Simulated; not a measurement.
# Magnetocrystalline anisotropy of EuSi3Rh

Aim: the direction that the moments of EuSi3Rh prefer, and how far the answer is converged.

Main program and level: unnamed code; LDA with U = 6 eV on Eu f; plane-wave spin-polarised DFT, collinear, default PAW files, self-consistent single point.

## 1. The structure

It takes space group I4mm (No. 107, tetragonal). The conventional cell has a = 4.211 Å, b = 4.211 Å, c = 9.885 Å, α = 90.00°, β = 90.00°, γ = 90.00°. Nearest to Eu lie 12 Si at 3.10 to 3.33 Å and 5 Rh at 3.34 to 3.44 Å. Nearest to Si lie 1 Rh at 2.38 Å and 4 Si at 2.58 Å and 4 Eu at 3.10 Å. Si has 2 Rh at 2.36 Å and 6 Si at 2.58 to 2.98 Å and 4 Eu at 3.17 to 3.33 Å nearest. Rh has 5 Si at 2.36 to 2.38 Å and 5 Eu at 3.34 to 3.44 Å nearest. Farther neighbours are not listed.

As a file:

```cif
data_structure
_symmetry_space_group_name_H-M 'P 1'
_symmetry_Int_Tables_number 1
_cell_length_a 11.5401
_cell_length_b 9.8850
_cell_length_c 4.2108
_cell_angle_alpha 90.000
_cell_angle_beta 68.599
_cell_angle_gamma 31.066
_cell_volume 175.27
loop_
_atom_site_label
_atom_site_type_symbol
_atom_site_fract_x
_atom_site_fract_y
_atom_site_fract_z
_atom_site_occupancy
Eu1 Eu 0.00000 0.00260 0.00000 1
Eu2 Eu 0.50000 0.00260 0.00000 1
Si3 Si 0.00000 0.41406 0.00000 1
Si4 Si 0.50000 0.41406 0.00000 1
Si5 Si 0.50000 0.76335 0.50000 1
Si6 Si 0.00000 0.76335 0.50000 1
Si7 Si 0.00000 0.26335 0.50000 1
Si8 Si 0.50000 0.26335 0.50000 1
Rh9 Rh 0.00000 0.65464 0.00000 1
Rh10 Rh 0.50000 0.65464 0.00000 1
```

## 2. Self-consistent state

The anisotropy is taken about the antiferromagnetic state from the start «antiferro q=(1/2,1/2,1/2) +−», the lowest with moments of 4 typed orders that finished; other orders were not tried. Wavevectors q are in fractions of the reciprocal vectors of the smallest cell of the crystal, not of the conventional one.

Contents of input.yaml:

```yaml
crystal:
  lattice:
    - [-4.21082558, 4.21082558, 9.88495708]
    - [0.0, 0.0, 9.88495708]
    - [0.0, 4.21082558, 0.0]
  atoms:
    - { symbol: Eu, position: [0.0, 0.00259522, 0.0], spin: 7.0 }
    - { symbol: Eu, position: [0.5, 0.00259522, 0.0], spin: -7.0 }
    - { symbol: Si, position: [0.0, 0.41406473, 0.0] }
    - { symbol: Si, position: [0.5, 0.41406473, 0.0] }
    - { symbol: Si, position: [0.5, 0.76334815, 0.5] }
    - { symbol: Si, position: [0.0, 0.76334815, 0.5] }
    - { symbol: Si, position: [0.0, 0.26334815, 0.5] }
    - { symbol: Si, position: [0.5, 0.26334815, 0.5] }
    - { symbol: Rh, position: [0.0, 0.65464475, 0.0] }
    - { symbol: Rh, position: [0.5, 0.65464475, 0.0] }
magnetization:
  spin_polarized: true
kpoints:
  mp_grid: { grid: [6, 12, 12] }
hamiltonian:
  xc: lda
  hubbard: { sites: [{ species: Eu, l: f, u_eff: 6.0 }] }
scf:
  occupations: { method: fermi_dirac, width: 0.05 }
  lower_state_search: "off"
checkpoint:
  write: ground.run
  compress: false
  write_wavefunctions: false
  write_every: 100000
```

The run is started by

```sh
> dft run input.yaml --threads 4 --pin off --max-ram 8192MiB --backend cpu --events-out ev --progress --plain --runs-dir out
```

Numbers of over 12 decimals in the logs are rounded to 6 here.

Log:

```text
basis.fft_grid_basis auto: the FFT boxes are laid along the combinations [[1, -1, -1], [0, 1, 0], [0, 0, 1]] of the cell's own vectors, 4.211, 9.885 and 4.211 Å long. The dense box has 30×72×30 points. Along the cell's own vectors, as sized, it would have 80×72×30, 2.67 times as many. basis.fft_grid_basis: typed keeps the cell's own vectors: state it where this run's energies or levels are differenced outside the engine with another run's, or held beside a run that keeps those vectors.
Eu: projections on atomic orbitals take those of the free atom [Kr 4d10] 4f7 5s2 5p6 5d0 6s2, of charge +0.00 (hamiltonian.pseudopotentials.projection_atoms); the dataset's partial waves leave at most 1.0e-3 of an orbital's norm unspanned inside its sphere
Si: projections on atomic orbitals take those of the free atom [Ne] 3s2 3p2, of charge +0.00 (hamiltonian.pseudopotentials.projection_atoms); the dataset's partial waves leave at most 6.1e-8 of an orbital's norm unspanned inside its sphere
Rh: projections on atomic orbitals take those of the free atom [Ar 3d10] 4s2 4p6 4d8 5s1, of charge +0.00 (hamiltonian.pseudopotentials.projection_atoms); the dataset's partial waves leave at most 8.9e-6 of an orbital's norm unspanned inside its sphere
Engine: dft, x86_64-unknown-linux-gnu
Pseudopotentials: kind: paw
Pseudopotential: Eu, paw, valence charge 17, recommended cutoff 420 eV (normal), Eu.paw
Pseudopotential: Si, paw, valence charge 4, recommended cutoff 420 eV (normal), Si.paw
Pseudopotential: Rh, paw, valence charge 17, recommended cutoff 420 eV (normal), Rh.paw
Functional definition: SPW92
  exchange = slater_x
  correlation = pw_c
Crystal: 10 atoms, lattice volume = 175.271 Å³
Basis set: ecut = 420 eV, 3373 PW (Γ), FFT grids on a1−a2−a3, a2, a3
Bands: 64, of which v1, the nominal top of the filled ones, is band 46 counted from 1 (45 counted from 0)
Symmetry: 8 space group operations
Space group: P4mm (ITA 99), of the structure as read, at distance tolerance 5.6e-5 Å
Magnetic group: BNS 99.170 (UNI 830), of the structure as read, at distance tolerance 5.6e-5 Å
k-points: 100 of 864 (time reversal used)
Non-local potential: Eu, projectors of the file, l = 0: 3, l = 1: 2, l = 2: 2, l = 3: 3
Non-local potential: Si, projectors of the file, l = 0: 2, l = 1: 2, l = 2: 2
Non-local potential: Rh, projectors of the file, l = 0: 3, l = 1: 2, l = 2: 2, l = 3: 1
PAW form: soft (Blöchl's): semilocal exchange-correlation on the pseudo side does not see the compensation charge
PAW frozen core: Eu, regenerated for the run's functional, and the local potential with it (the file was generated under x = pbe(κ = 0.804, μ = 0.219515), c = pbe(β = 0.066725))
PAW frozen core: Si, regenerated for the run's functional, and the local potential with it (the file was generated under x = pbe(κ = 0.804, μ = 0.219515), c = pbe(β = 0.066725))
PAW frozen core: Rh, regenerated for the run's functional, and the local potential with it (the file was generated under x = pbe(κ = 0.804, μ = 0.219515), c = pbe(β = 0.066725))
PAW one-centre angular grid: Eu, 590 points (default); XC on 64 Gauss nodes
PAW one-centre angular grid: Si, 110 points (default); XC on 64 Gauss nodes
PAW one-centre angular grid: Rh, 590 points (default); XC on 64 Gauss nodes
Initial density: superposition of atomic densities (chi_scale 0.1, normalization cell)
Starting moments: Σ|m| = 14 μB on 2 of 10 sites
Starting magnetic order: antiferromagnet; a translation exchanges its spin sublattices: spin-degenerate at every k-point
Initial wavefunctions: pseudopotential atomic-orbital guess
Functional: x = slater, c = lda
SCF iter   1: F=—  HF=-33346.014133 eV  |F-HF|=—  |Δ(HF+E_count)|=         —  Δρ=1.96e-1 (↑1.96e-1 ↓1.96e-1)  dr2=1.66e1  dr2_m=5.82e1  M=0.000 μB ∫|m|=14.896 μB  β_m=1.00  ethr=3.10e-3  ⟨swp⟩=6.3  Hψ=26823  notcnv=0  defer=87
[...]
SCF iter   8: F=—  HF=-33347.260062 eV  |F-HF|=—  |Δ(HF+E_count)|=   2.07e-1  Δρ=7.76e-4 (↑7.76e-4 ↓7.76e-4)  dr2=2.04e-4  dr2_m=9.01e-4  M=0.000 μB ∫|m|=14.229 μB  β_m=0.30  ethr=8.01e-7  ⟨swp⟩=3.0  Hψ=9572  notcnv=0  defer=943
SCF iter   9: F=—  HF=-33347.362734 eV  |F-HF|=—  |Δ(HF+E_count)|=   1.03e-1  Δρ=1.20e-3 (↑1.20e-3 ↓1.20e-3)  dr2=1.57e-3  dr2_m=1.96e-3  M=0.000 μB ∫|m|=14.221 μB  β_m=0.30  ethr=2.22e-7  ⟨swp⟩=3.0  Hψ=12254  notcnv=0  defer=943
SCF iter  10: F=—  HF=-33347.413402 eV  |F-HF|=—  |Δ(HF+E_count)|=   5.07e-2  Δρ=6.44e-4 (↑6.44e-4 ↓6.44e-4)  dr2=1.31e-5  dr2_m=6.61e-4  M=0.000 μB ∫|m|=14.226 μB  β_m=0.30  ethr=2.22e-7  ⟨swp⟩=3.0  Hψ=9629  notcnv=0  defer=943
SCF iter  11: F=—  HF=-33347.439674 eV  |F-HF|=—  |Δ(HF+E_count)|=   2.63e-2  Δρ=4.86e-4 (↑4.86e-4 ↓4.86e-4)  dr2=4.08e-4  dr2_m=2.74e-4  M=0.000 μB ∫|m|=14.230 μB  β_m=1.00  ethr=1.43e-8  ⟨swp⟩=3.3  Hψ=13872  notcnv=0  defer=943
SCF iter  12: F=—  HF=-33347.454631 eV  |F-HF|=—  |Δ(HF+E_count)|=   1.50e-2  Δρ=2.90e-4 (↑2.90e-4 ↓2.90e-4)  dr2=4.08e-4  dr2_m=3.41e-5  M=0.000 μB ∫|m|=14.230 μB  β_m=0.30  ethr=1.43e-8  ⟨swp⟩=3.1  Hψ=10953  notcnv=0  defer=940
Mixer restart at iter 12: flushing history
spin-set hold released at iteration 12 (settled: charge residual and site-moment steps within their bounds): the magnetisation degrees of freedom join the quasi-Newton model from the next iteration; the mixer history was flushed
SCF iter  13: F=—  HF=-33347.460274 eV  |F-HF|=—  |Δ(HF+E_count)|=   5.64e-3  Δρ=1.42e-4 (↑1.42e-4 ↓1.42e-4)  dr2=4.18e-5  dr2_m=2.30e-5  M=0.000 μB ∫|m|=14.227 μB  β_m=0.58  ethr=1.43e-8  ⟨swp⟩=3.0  Hψ=9877  notcnv=0  defer=940
SCF iter  14: F=—  HF=-33347.466047 eV  |F-HF|=—  |Δ(HF+E_count)|=   5.77e-3  Δρ=2.21e-4 (↑2.21e-4 ↓2.21e-4)  dr2=2.55e-4  dr2_m=1.87e-5  M=0.000 μB ∫|m|=14.228 μB  β_m=0.50  ethr=1.43e-8  ⟨swp⟩=3.5  Hψ=14042  notcnv=0  defer=940
SCF iter  15: F=—  HF=-33347.466040 eV  |F-HF|=—  |Δ(HF+E_count)|=   7.21e-6  Δρ=9.92e-5 (↑9.92e-5 ↓9.92e-5)  dr2=4.36e-6  dr2_m=1.44e-5  M=0.000 μB ∫|m|=14.225 μB  β_m=0.75  ethr=1.43e-8  ⟨swp⟩=3.2  Hψ=11795  notcnv=0  defer=940
SCF iter  16: F=—  HF=-33347.466044 eV  |F-HF|=—  |Δ(HF+E_count)|=   3.89e-6  Δρ=3.61e-5 (↑3.61e-5 ↓3.61e-5)  dr2=1.76e-6  dr2_m=1.59e-6  M=0.000 μB ∫|m|=14.225 μB  β_m=0.87  ethr=4.74e-9  ⟨swp⟩=2.0  Hψ=9166  notcnv=0  defer=940
SCF iter  17: F=—  HF=-33347.466044 eV  |F-HF|=—  |Δ(HF+E_count)|=   8.60e-8  Δρ=1.17e-5 (↑1.17e-5 ↓1.17e-5)  dr2=1.33e-6  dr2_m=7.92e-9  M=0.000 μB ∫|m|=14.225 μB  β_m=0.65  ethr=1.92e-9  ⟨swp⟩=2.0  Hψ=9154  notcnv=0  defer=940
SCF iter  18: F=-33347.466043 eV  HF=-33347.466043 eV  |F-HF|=4.37e-11  |Δ(HF+E_count)|=   1.86e-7  Δρ=1.19e-6 (↑1.19e-6 ↓1.19e-6)  dr2=3.29e-9  dr2_m=1.65e-9  M=0.000 μB ∫|m|=14.225 μB  ethr=1.09e-10  ⟨swp⟩=2.0  Hψ=17498  notcnv=0
SCF 1 converged in 18 iterations: F = -33347.466043 eV  dr2 = 3.29e-9
[...]
SCF converged after 18 iterations
Magnetization: 0.0000 μB (46.0000 up, 46.0000 down)
Absolute magnetization: 14.2262 μB (∫|ρ↑−ρ↓|, with the PAW one-centre terms)
Spin contamination: 7.0397 ħ² per cell (⟨S²⟩ above its minimum at these occupations)
Per-site moments (μB) at R_I (Å): [(6.833229, 1.280170), (-6.833229, 1.280170), (0.00378245, 0.980976), (-0.00378245, 0.980976), (0.00633563, 0.975052), (-0.00633563, 0.975052), (0.00633563, 0.975052), (-0.00633563, 0.975052), (-0.00281472, 0.975052), (0.00281472, 0.975052)]
Free energy (F): -33347.466043 eV
Harris-Foulkes:  -33347.466043 eV  (|F-HF|=4.37e-11)
Internal energy: -33347.439586 eV  (E = F + TS)
E sigma→0 (E₀):  -33347.452815 eV
Entropy (-TS):   -0.026457 eV (-2.646 meV/atom)
Fermi energy:    12.470589 eV
--- Per-component energies (eV) ---
  E_band       = -301.402584
  E_kinetic    = 2112.177305
  E_local      = -9230.014780  (includes V_loc(G=0)·N_el)
  E_nonlocal   = 1838.941667
  E_hartree    = 3648.445773
  E_xc         = -1131.805787
  E_vxc        = -1257.622319  (∫ρ·V_xc dr)
  E_hubbard    = 0.621217  (on-site DFT+U / exact-exchange correction)
  E_vhub       = -40.341396  (the Hubbard potential's part of the band-sum identity)
  E_paw        = -22222.560121  (= ΣΔE_a)
  E_vpaw       = -1021.441145  (= ΣTr[D̂ρ^β])
  E_aug_tail   = 0.001604  (compensation charges beyond the density's cutoff)
  E_ewald      = -8367.267190
  E_core_change = 4.020726  (= ΣΔE_core)
  E_smearing   = -0.026457  (= −TS)
  E_closure    = -0.000000  (closes the sum)
  Σ components = -33347.466043   (vs F -33347.466043, Δ=0.00e0)
Occupation matrices written to <dir>
```

The job ended after 68 s (4 threads of Intel Xeon at 2.70GHz, shared host; peak memory 1.9 GiB).

Site moment by atom:

```
atom  site moment (μB)
 Eu1              6.83
 Eu2             -6.83
 Si3              0.00
 Si4              0.00
 Si5              0.01
 Si6             -0.01
 Si7              0.01
 Si8             -0.01
 Rh9              0.00
Rh10              0.00
```

## 3. Anisotropy on a 6×12×12 mesh

Without spin–orbit coupling the computed energy does not depend on the moments' direction. This run adds it in second variation and turns the moments along several directions.

input.yaml, the sections that differ from step 2:

```yaml
crystal:
  lattice:
    - [-4.21082558, 4.21082558, 9.88495708]
    - [0.0, 0.0, 9.88495708]
    - [0.0, 4.21082558, 0.0]
  atoms:
    - { symbol: Eu, position: [0.0, 0.00259522, 0.0], spin: 6.8 }
    - { symbol: Eu, position: [0.5, 0.00259522, 0.0], spin: -6.8 }
    - { symbol: Si, position: [0.0, 0.41406473, 0.0] }
    - { symbol: Si, position: [0.5, 0.41406473, 0.0] }
    - { symbol: Si, position: [0.5, 0.76334815, 0.5] }
    - { symbol: Si, position: [0.0, 0.76334815, 0.5] }
    - { symbol: Si, position: [0.0, 0.26334815, 0.5] }
    - { symbol: Si, position: [0.5, 0.26334815, 0.5] }
    - { symbol: Rh, position: [0.0, 0.65464475, 0.0] }
    - { symbol: Rh, position: [0.5, 0.65464475, 0.0] }
output:
  eigenstates:
    nscf_kmesh: { grid: [6, 12, 12] }
    top_band: c138
    magnetocrystalline_anisotropy: {}
checkpoint:
  read: ground.run
# magnetization, kpoints, hamiltonian, scf: as in step 2
```

Log:

```text
Warning: checkpoint.read: spin seed differs: saved …, current …; the loaded state replaces the seed-built initial guess (but the starting_ns of a DFT+U solve that opens without the state's occupation matrices), so the run may converge into the producing seed's basin, or, where the symmetry group that follows from this deck's starting moments and starting_ns does not hold the saved magnetisation, lose that magnetisation at its first build. Where atoms have moved since the state was saved, this difference can also decide whether moments are moved with them. A self-consistent run of this deck without the state starts from its starting moments and, under a DFT+U term, its starting_ns
[...]
Crystal: 10 atoms, lattice volume = 175.271 Å³
Basis set: ecut = 420 eV, 3373 PW (Γ), FFT grids on a1−a2−a3, a2, a3
Bands: 64, of which v1, the nominal top of the filled ones, is band 46 counted from 1 (45 counted from 0)
Symmetry: 8 space group operations
[...]
k-points: 100 of 864 (time reversal used)
[...]
Stability of the state it starts from, as read at its close in the collinear treatment: not read negative (Ritz values of 1 − χ₀K, real part plus size of imaginary part, from 0.87 to 0.99, by its mixing steps under the symmetry group of the SCF that read it); its run was given moments
Starting moments: Σ|m| = 13.6 μB on 2 of 10 sites; this step starts from the density that it was given
[...]
the translation (0.5, 0, 0) carries every atom to within crystal.symmetry.tolerance of an atom of its element with the starting moment reversed, but both spin channels are solved: the run starts from a saved state that isn't shown to keep it, or this solve from the single point that its walk made first
iter 1 solved again at ethr=6.21e-7 eV; its pass at ethr=3.10e-3 eV (dr2=5.71e-4 eV) is discarded
SCF iter   1: F=—  HF=-33347.466045 eV  |F-HF|=—  |Δ(HF+E_count)|=         —  Δρ=1.44e-6 (↑1.43e-6 ↓1.44e-6)  dr2=7.79e-9  dr2_m=1.66e-9  M=0.000 μB ∫|m|=14.225 μB  β_m=0.30  ethr=6.21e-7  ⟨swp⟩=4.3  Hψ=98908  notcnv=0
eigensolver tolerance schedule: the retry pair's looser diagonalisation over-reported the residual by 73362.89 of it (diagonalisation noise at an unbounded share of the residual, at the tolerance the schedule requests for it); recorded, not acted on — ethr = c·dr2/N_el stays at c = 1.0e-1
[...]
SCF iter   2: F=—  HF=-33347.466043 eV  |F-HF|=—  |Δ(HF+E_count)|=   1.66e-6  Δρ=1.07e-6 (↑1.07e-6 ↓1.07e-6)  dr2=2.21e-9  dr2_m=1.37e-9  M=0.000 μB ∫|m|=14.225 μB  β_m=0.40  ethr=8.46e-12  ⟨swp⟩=12.1  Hψ=78578  notcnv=0
SCF iter   3: F=-33347.466043 eV  HF=-33347.466043 eV  |F-HF|=1.17e-9  |Δ(HF+E_count)|=   1.16e-9  Δρ=8.59e-7 (↑8.58e-7 ↓8.59e-7)  dr2=5.21e-10  dr2_m=9.46e-10  M=-0.000 μB ∫|m|=14.225 μB  ethr=2.41e-12  ⟨swp⟩=1.4  Hψ=34935  notcnv=0
SCF 1 converged in 3 iterations: F = -33347.466043 eV  dr2 = 5.21e-10
[...]
NSCF: frozen V_eff on 100 k-points
Magnetocrystalline anisotropy: 0 of 100 k-points coupled
Magnetocrystalline anisotropy: 28 of 100 k-points coupled
[...]
Magnetocrystalline anisotropy: 100 of 100 k-points coupled
WARN: output.eigenstates.magnetocrystalline_anisotropy: its error can be most of it. The directions' energies differ by 3.05e-4 eV, and taking the induced magnetisation to first order in the spin–orbit coupling leaves an estimated error of 3.03e-4 eV. Compare self-consistent runs with magnetization.spin_orbit
SCF converged after 3 iterations
Magnetization: -0.0000 μB (46.0000 up, 46.0000 down)
Absolute magnetization: 14.2262 μB (∫|ρ↑−ρ↓|, with the PAW one-centre terms)
[...]
Per-site moments (μB) at R_I (Å): [(6.833236, 1.280170), (-6.833236, 1.280170), (0.00378242, 0.980976), (-0.00378243, 0.980976), (0.00633564, 0.975052), (-0.00633564, 0.975052), (0.00633564, 0.975052), (-0.00633564, 0.975052), (-0.00281477, 0.975052), (0.00281478, 0.975052)]
Free energy (F): -33347.466043 eV
[...]
Internal energy: -33347.439586 eV  (E = F + TS)
E sigma→0 (E₀):  -33347.452815 eV
Entropy (-TS):   -0.026457 eV (-2.646 meV/atom)
Fermi energy:    12.470585 eV
[...]
--- Band table (eV; the first three rows and the last of 200) ---
  k-point 0 ↑: bands = [... 42 lower, 11.1323, 11.3688, 12.4204, 13.5381, 13.5381, 13.7856, 14.2889, 14.2889, ... 14 higher]
  k-point 1 ↑: bands = [... 42 lower, 11.4099, 11.6222, 12.7448, 12.8525, 13.1606, 13.9509, 14.0750, 14.2034, ... 14 higher]
  k-point 2 ↑: bands = [... 42 lower, 11.7243, 11.9853, 12.3212, 12.8695, 13.0916, 13.2989, 13.8223, 14.1123, ... 14 higher]
  k-point 99 ↓: bands = [... 42 lower, 10.9378, 11.0190, 11.0190, 11.1353, 11.1902, 14.4980, 14.7361, 16.5141, ... 14 higher]
Occupation matrices written to <dir>
```

Elapsed: 6.4 min, on 4 threads; peak memory 4.1 GiB.

Read from the output:

| Property | Result |
| --- | --- |
| free energy | -33347.4660 eV |
| symmetry operations | 8 |
| final state | antiferromagnetic |
| electrons in the Hubbard shells | 6.931, 6.931 electrons |
| kernel scale | 1.008 |
| Goldstone residual | 0.01028 |
| uniaxial constants K1, K2 | 0.3061, -0.01820 meV |
| K1, K2 by tetrahedra | 0.2461, -0.004907 meV |

[end of part 1 of 2]

[Logs and program files are shortened in this print: banners, set-up blocks, solver, clock and traceback lines can be left out without a mark of their own.]

[Logs are printed without paths, hosts, clocks, repeated set-up lines and the standing remarks that a program may print on its own settings, such as how far it seeks lower states.]

[Hosts, paths, dates, database ids (printed as entryN), source tags and the programs' standing remarks are cut or masked in the printed files.]

[Where a cell is said to come from a database of computed structures, the database is the Materials Project.]
